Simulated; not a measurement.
# V_Li (site 2) (−1) in a 64-atom cell of Li3VO4 (Pmn2_1), part 2 of 2

One charge state (−1) of a vacancy in Li3VO4 (Pmn2_1), run in a cell of 64 host atoms with 1 Li taken out.

Plane-wave PAW DFT, PBEsol and r2SCAN; relaxation and single points of a defect supercell at fixed charge in a uniform background.

So far: The structure; Relaxing the atoms, PBEsol.

## Step 3: Single point

Level of this step: plane-wave PAW DFT, PBEsol; single point of a charged defect supercell on the structure relaxed with PBEsol.

The relaxed structure is kept and the sampling changed to a 2×2×2 shifted mesh. This run also reports how far each state near the gap is spread.

The sampling is now a 2×2×2 shifted mesh.

Input file qm1.point/input.yaml:

```yaml
crystal:
  checkpoint: "../qm1.relax.run"
  host: checkpoint
total_charge: -1
basis:
  ecutwfc: 420
  xc_grid: 2
hamiltonian:
  xc: pbesol
kpoints:
  mp_grid: { grid: [2, 2, 2], shift: [0.5, 0.5, 0.5] }
scf:
  occupations: { method: fermi_dirac, width: 0.01 }
  max_iter: 100
output:
  forces: true
  eigenvalues: true
  charged_corrections:
    epsilon: [3.25, 3.13, 3.33]
    static_epsilon: [6.65, 6.29, 7.7]
    defect_position: [0.088618, 0.255338, 0.333281]
  eigenstates: { localisation: true }
  populations: true
  band_densities: [{ bands: [v1, v1] }, { bands: [c1, c1] }]
  write_density: true
  write_potential: true
  volumetric_format: npy
checkpoint:
  read: "../qm1.relax.run"
  write: "../qm1.point.run"
  compress: false
  write_wavefunctions: false
  write_every: 100000
```

Started as:

```sh
dft run input.yaml --threads 4 --pin off --max-ram 7536MiB --backend cpu --events-out ev --progress --plain --runs-dir out
```

Numbers of over 12 decimals in the logs are rounded to 6 here.

Output:

```text
[...]
crystal.checkpoint: the structure is that of <dir>, a `relax` run, at its step 5: its result, under pbesol at a charge of -1 e; 63 atoms read, 0 with a starting moment; crystal.structure_sha256 for this input is
[...]
Crystal: 63 atoms, lattice volume = 670.475 Å³
Basis set: ecut = 420 eV, 13091 PW (Γ), exchange–correlation on 144×144×144 points (8 copies of the dense FFT grid, shifted against one another)
Bands: 246, of which v1, the nominal top of the filled ones, is band 183 counted from 1 (182 counted from 0)
Symmetry: 1 space group operations
[...]
k-points: 4 of 8 (time reversal used)
[...]
Stability of the state it starts from, as read at its close in the unpolarized treatment: not read negative (Ritz values of 1 − χ₀K, real part plus size of imaginary part, from 1.1 to 1.2, by its mixing steps under no symmetry)
[...]
iter 1 solved again at ethr=1.97e-7 eV; its pass at ethr=3.10e-3 eV (dr2=7.22e-4 eV) is discarded
[...]
SCF iter   6: F=-45761.802874 eV  HF=-45761.802874 eV  |F-HF|=1.12e-8  |Δ(HF+E_count)|=   1.25e-7  Δρ=3.08e-6  dr2=6.61e-8  ethr=2.73e-11  ⟨swp⟩=8.0  Hψ=4808  notcnv=0
SCF 1 converged in 6 iterations: F = -45761.802874 eV  dr2 = 6.61e-8
[...]
SCF converged after 6 iterations
Free energy (F): -45761.802874 eV
[...]
Internal energy: -45761.802874 eV  (E = F + TS)
E sigma→0 (E₀):  -45761.802874 eV
Fermi energy:    5.053378 eV
[...]
--- Forces (eV/Å), atoms counted from 1 ---
  atom   1  Li     0.00070115     0.00105646    -0.00018516
  atom   2  Li     0.00162265    -0.00072852     0.00168493
  [... 2 atoms left out ...]
  atom   5  Li    -0.00502906    -0.00192587     0.00000722
  [... 2 atoms left out ...]
  atom   8  Li    -0.00118272    -0.00105448    -0.00151266
  [... 1 atom left out ...]
  atom  10  Li     0.00553788    -0.00198375     0.00058423
  atom  11  Li     0.00075023    -0.00124489    -0.00178121
  [... 17 atoms left out ...]
  atom  29  V     -0.00016027     0.00299765    -0.04595938
  [... 2 atoms left out ...]
  atom  32  O     -0.00287133    -0.00010899     0.00437543
  [... 7 atoms left out ...]
  atom  40  O      0.00429469    -0.00094151     0.00480318
  [... 12 atoms left out ...]
  atom  53  O     -0.00025093    -0.00219733     0.00718096
  atom  54  O     -0.00027540    -0.00944774     0.00376539
  [... 7 atoms left out ...]
  atom  62  O     -0.00028806    -0.00822546     0.02651347
  [... 1 atom left out ...]
  max |Σ_I F_I| component: 9.53e-5 eV/Å
[...]
F Makov-Payne    = n/a  (the rows are of the electrons' constant alone; dft place-levels tells what screens the charge)
[...]
--- Band table (eV) ---
[...]
[... further k-points left out ...]
--- Löwdin populations: 63 sites ---
  site symbol       q [e]
     0     Li      2.2614
     1     Li      2.2656
  [... 2 atoms left out ...]
     4     Li      2.2618
  [... 2 atoms left out ...]
     7     Li      2.2613
  [... 1 atom left out ...]
     9     Li      2.2618
    10     Li      2.2613
  [... 17 atoms left out ...]
    28      V     11.6922
  [... 2 atoms left out ...]
    31      O      6.7356
  [... 7 atoms left out ...]
    39      O      6.7357
  [... 12 atoms left out ...]
    52      O      6.8440
    53      O      6.7421
  [... 7 atoms left out ...]
    61      O      6.7333
  [... 1 atom left out ...]
  spilling = 0.006119 (of n_electrons = 366.000000)
--- Band densities, each state counted as filled ---
  window                                       electrons  max residual (eV)  cut levels
  bands: [v1, v1]                               2.000000            9.1e-10           0
  bands: [c1, c1]                               2.000000             9.4e-5           0
```

Elapsed: 42 s, on 4 threads of Arm Neoverse V1, shared host; peak memory 3.2 GiB; 2.7 min of CPU time.

Under PBEsol at a 2×2×2 shifted mesh the largest force component on this structure is 0.05 eV/Å.

From eigenstates.tsv, first k-point; energies on the run's zero. The participation number counts the atoms that a state is spread over, of 63; bands count from 0.

```tsv
spin	band	energy (eV)	occupation	participation	largest share on	share
both	177	2.838	2.00	17.3	O44	0.11
both	178	2.899	2.00	11.5	O62	0.17
both	179	2.922	2.00	19.3	O40	0.09
both	180	3.032	2.00	14.2	O62	0.14
both	181	3.047	2.00	11.8	O32	0.16
both	182	3.055	2.00	10.1	O62	0.22
both	183	7.005	0.00	6.1	V28	0.34
both	184	7.011	0.00	7.4	V28	0.28
both	185	7.033	0.00	4.9	V31	0.39
both	186	7.039	0.00	4.7	V31	0.33
both	187	7.100	0.00	4.5	V27	0.33
```

Under PBEsol at the first k-point of a 2×2×2 shifted mesh, the highest filled state is spread over 10 of 63 atoms, and the lowest empty one, 3.95 eV above it, is spread over 6 of 63 atoms.

Valence electrons by atom (Löwdin), nearest atoms first, with the excess over far atoms of the same element, which can also hold differences between inequivalent host sites (the log counts sites from 0):

```tsv
atom	distance from the centre (Å)	electrons	excess
O62	2.09	6.733	-0.088
O40	2.16	6.736	-0.086
O32	2.16	6.736	-0.086
O54	2.18	6.742	-0.079
O53	2.98	6.844	0.023
Li10	3.00	2.262	-0.003
Li5	3.00	2.262	-0.003
Li11	3.01	2.261	-0.003
```

Smooth density of the highest filled band in the bc plane at fractional x = 0.089, through the centre, with atoms of Li and V and O within 0.45 Å of it.

Ten steps, logarithmic in the rise over the least value, from '_' (0.000 Å⁻³) to '@' (0.075 Å⁻³), each cell a mean:
```
..::..::::..____::++%%@@##::______________::==++==::__
..::....________::++%%@@**::______________::--==--..__
__....__________::--++++::________________..::::..____
__________________......________________..____________
______________________________..::::::..______________
______________________________::====--::______________
______....____________________--++++--::______....____
____..::::____________________::----::..______..______
______..________________..::::......__________________
____________________....::----::..____________________
________________..::----::::::....::..________________
________________::======::______..::..__________..____
________________::====--::__..::::..__________..::..__
________....____..----::..__..----..__________......__
________....____....::..____........__________________
________________..::--::..____________________________
__........__..::--++++++--..______......______________
__::------..::--++##%%##==..__..--====::..____________
..--====--::::==##@@@@##--____::**%%##==..____________
..--====::..::==**%%##==::..__==%%@@%%==..____________
::::::....__..::====::::--....--**##++::____________..
--..____________..____......__..::::..____________..::
--..__..::..__________....____________________......::
......::--::______::==++==..______________..--==--::..
```
Columns run along b (9.6 Å), rows up along c (9.6 Å). Atoms in or near the plane, at fractional coordinates: Li at (0.75, 0.83), V at (0.00, 0.08), V at (0.50, 0.59), O at (0.44, 0.98), O at (0.94, 0.48), O at (0.17, 0.70), O at (0.67, 0.20).

Smooth density of the lowest empty band in the bc plane at fractional x = 0.089, through the centre, with atoms of Li and V and O within 0.45 Å of it.

Ten steps, logarithmic in the rise over the least value, from '_' (0.00 Å⁻³) to '@' (0.18 Å⁻³), each cell a mean:
```
______________________________________________________
______________________________________________________
______________________________________________________
________....____________________________..____________
______..::::..______________________________......____
..__..--==--..____________________________..::::..____
++--..==++::______________________________..::::::::--
%%==..--==::..______________..________________..--++%%
**--..==++==::____________::::..______________..++@@@@
##++::::----..________..--------..____________==##@@**
**==..__......________..::--::..______________--++====
::..______________________..________________..........
..________________________________________..--========
::..____________________________________..::--==--++==
::..____________________________________..::::::..----
..________________________________________....____....
______________________________________________________
______________________________________________________
______________________________________________________
..____________________________________________________
--..________________________________________________::
--::..____________________..______________________..--
--..______________________________________________..--
::__________________________________________________::
```
Columns run along b (9.6 Å), rows up along c (9.6 Å). Atoms in or near the plane, at fractional coordinates: Li at (0.75, 0.83), V at (0.00, 0.08), V at (0.50, 0.59), O at (0.44, 0.98), O at (0.94, 0.48), O at (0.17, 0.70), O at (0.67, 0.20).

Valence density in the bc plane at fractional x = 0.089, through the centre, with atoms of Li and V and O within 0.45 Å of it. It is the smooth field of the valence electrons, not physical close to the nuclei.

Values in units of 1e0 e/Å³, 13 rows by 16 columns, each cell a mean:
```
0.3 0.8 0.6 0.2 0.1 0.6 2.6 1.7 0.2 0.0 0.0 0.0 0.1 0.3 0.3 0.2
0.1 0.2 0.1 0.2 0.1 0.3 0.7 0.4 0.1 0.0 0.0 0.8 2.5 0.2 0.1 0.1
0.1 0.1 0.2 0.1 0.0 0.0 0.1 0.1 0.1 0.1 0.2 1.4 2.6 0.2 0.2 0.1
0.3 0.9 1.9 0.6 0.1 0.0 0.1 0.1 0.3 0.5 0.3 0.1 0.1 0.6 1.0 0.6
1.1 1.3 2.1 0.5 0.1 0.1 0.2 2.4 5.2 1.3 0.2 0.1 0.1 0.4 1.2 3.1
0.3 0.2 0.2 0.1 0.0 0.1 0.5 5.9 9.2 1.6 0.3 0.1 0.1 0.1 0.6 1.1
0.2 0.0 0.0 0.0 0.0 0.2 0.3 0.7 0.8 0.9 0.7 0.2 0.1 0.4 2.0 1.4
0.1 0.0 0.0 0.0 0.0 0.1 0.1 0.1 0.2 0.4 0.3 0.2 0.1 0.5 1.9 1.0
0.0 0.0 0.0 0.0 0.0 0.0 0.0 0.0 0.0 0.1 0.1 0.1 0.1 0.1 0.2 0.1
0.1 0.2 0.1 0.0 0.0 0.2 0.4 0.3 0.1 0.3 0.6 0.3 0.1 0.0 0.0 0.1
0.9 0.4 0.1 0.0 0.1 0.5 1.2 1.7 0.8 1.3 2.8 0.9 0.1 0.1 0.1 0.5
9.4 1.3 0.1 0.0 0.1 0.2 0.9 2.6 1.0 0.6 0.8 0.3 0.1 0.1 0.4 6.0
4.2 0.9 0.5 0.1 0.1 0.2 0.7 0.8 0.2 0.1 0.1 0.0 0.1 0.3 0.6 3.8
```
Columns run along b (9.6 Å), rows up along c (9.6 Å). Atoms in or near the plane, at fractional coordinates: Li at (0.75, 0.83), V at (0.00, 0.08), V at (0.50, 0.59), O at (0.44, 0.98), O at (0.94, 0.48), O at (0.17, 0.70), O at (0.67, 0.20).

## Step 4: Single point on the relaxed structure, r2SCAN

r2SCAN on the same structure is run to see how far the result rests on the functional, though not on the errors that semilocal functionals share; the sampling changes too, to one point at (¼, ¼, ¼), so differences hold both changes.

The sampling is now one point at (¼, ¼, ¼).

Input file qm1.r2scan/input.yaml:

```yaml
crystal:
  checkpoint: "../qm1.relax.run"
  host: checkpoint
total_charge: -1
basis:
  ecutwfc: 500
  xc_grid: 2
hamiltonian:
  xc: r2scan
kpoints:
  mp_grid: { grid: [1, 1, 1], shift: [0.25, 0.25, 0.25] }
scf:
  occupations: { method: fermi_dirac, width: 0.01 }
  max_iter: 100
output:
  forces: true
  eigenvalues: true
  charged_corrections:
    epsilon: [3.25, 3.13, 3.33]
    static_epsilon: [6.65, 6.29, 7.7]
    defect_position: [0.088618, 0.255338, 0.333281]
checkpoint:
  write: "../qm1.r2scan.run"
  compress: false
  write_wavefunctions: false
  write_every: 100000
```

Output:

```text
[...]
Crystal: 63 atoms, lattice volume = 670.475 Å³
Basis set: ecut = 500 eV, 16989 PW (Γ), exchange–correlation on 144×144×144 points (8 copies of the dense FFT grid, shifted against one another)
Bands: 246, of which v1, the nominal top of the filled ones, is band 183 counted from 1 (182 counted from 0)
Symmetry: 1 space group operations
[...]
k-points: 1
[...]
SCF iter   1: F=—  HF=-46320.886342 eV  |F-HF|=—  |Δ(HF+E_count)|=         —  Δρ=3.13e-2  dr2=8.71e0  dr2_τ=2.96e0  ethr=1.77e-3  ⟨swp⟩=6.0  Hψ=841  notcnv=0  defer=32
[...]
SCF iter   3: F=—  HF=-46320.923774 eV  |F-HF|=—  |Δ(HF+E_count)|=   9.54e-1  Δρ=4.17e-3  dr2=9.83e-2  dr2_τ=5.63e-3  ethr=1.77e-3  ⟨swp⟩=2.0  Hψ=311  notcnv=0  defer=13
[...]
Fermi energy:    4.892441 eV
[...]
--- Forces (eV/Å), atoms counted from 1 ---
  atom   1  Li    -0.00410692    -0.01413629    -0.00629451
  atom   2  Li    -0.00092010    -0.00984865    -0.00432927
  [... 2 atoms left out ...]
  atom   5  Li    -0.00661073     0.01130991    -0.00702939
  [... 2 atoms left out ...]
  atom   8  Li     0.00597174     0.00969561    -0.00494061
  [... 1 atom left out ...]
  atom  10  Li     0.00718410     0.01128347    -0.00637022
  atom  11  Li    -0.00640840     0.00945170    -0.00524610
  [... 17 atoms left out ...]
  atom  29  V     -0.00018908     0.02171124    -0.08365893
  [... 2 atoms left out ...]
  atom  32  O     -0.03637717    -0.02914976    -0.01313603
  [... 7 atoms left out ...]
  atom  40  O      0.03791701    -0.02998758    -0.01262895
  [... 12 atoms left out ...]
  atom  53  O     -0.00025109    -0.01614759     0.01226676
  atom  54  O     -0.00032411    -0.05281234    -0.00362525
  [... 7 atoms left out ...]
  atom  62  O     -0.00028283    -0.01082544     0.04421939
  [... 1 atom left out ...]
  max |Σ_I F_I| component: 1.34e-3 eV/Å
[...]
--- Band table (eV) ---
[...]
[key lines of the parts left out:]
SCF converged after 13 iterations
Free energy (F): -46320.926010 eV
```

Elapsed: 24 s, on 4 threads; peak memory 1.6 GiB.

Under r2SCAN at one point at (¼, ¼, ¼) the largest force component on this structure is 0.08 eV/Å. Filled and empty levels lie 4.32 eV apart, against 3.95 eV under PBEsol at the same k-points.

From the caveats of place-levels on the PBEsol run of this state at a 2×2×2 shifted mesh, each cut to its opening words:

- charge −1: it parts from the run at its places by a charge that spreads by about 3.1 Å along one vector (1.3 Å or more is wide), by its potential at epsilon [3.25, 3.13, [...]
- charge −1: its displacements don't fall off away from the defect: farther atoms stand 0.023 Å off the host's places

## Step 5: Results

```
charge                                                                 : −1
total moment                                                           : none, the run has no spin polarisation
energy gained in the first finished relaxation of this state as set up : 1.66 eV, from the randomly displaced start
largest displacement from the ideal sites (PBEsol)                     : 0.19 Å
atoms nearest to the centre (PBEsol)                                   : O 2.09, O 2.16, O 2.16, O 2.18, O 2.98, Li 3.00, Li 3.00, Li 3.01, Li 3.01 Å
highest filled state at the first k-point                              : spread over 10 of 63 atoms
lowest empty state at the first k-point                                : 3.95 eV above it, spread over 6 of 63 atoms
```

**Reading.** At charge −1 the cell relaxes by 1.66 eV from its start (a figure that depends in part on that start) in its first finished relaxation; after the last one (PBEsol) atoms stand up to 0.19 Å from the ideal sites; at the first k-point the highest filled state is spread over 10 of 63 atoms and the lowest empty one lies 3.95 eV above it. place-levels (PBEsol) holds charge −1 at 0 μB, and puts (0/−1) at 0.37 eV above the valence top, with a gap of 4.05 eV. The energy fell by 1.660 eV from the randomly displaced start; against the sites as typed, O54 ends farthest off, by 0.19 Å, once the mean shift is taken out. Against a neutral run at the same places, place-levels reads the difference in charge as wide (3.08 Å where it is widest against the cell, wide from 1.34 Å); the carrier so read can be that of either run. What this leaves open: PBEsol makes the gap too small and tends to spread out bound carriers.

[Logs are printed without paths, hosts, clocks, repeated set-up lines and the standing remarks that a program may print on its own settings, such as how far it seeks lower states.]

[Hosts, paths, dates, database ids (printed as entryN), source tags and the programs' standing remarks are cut or masked in the printed files.]

[A defect's name tells the site on which it was built; relaxed atoms can leave that site.]

[For some hosts the program warned that the k-mesh of the response run may be too coarse for force constants and the static dielectric constant; such warnings are not shown here.]
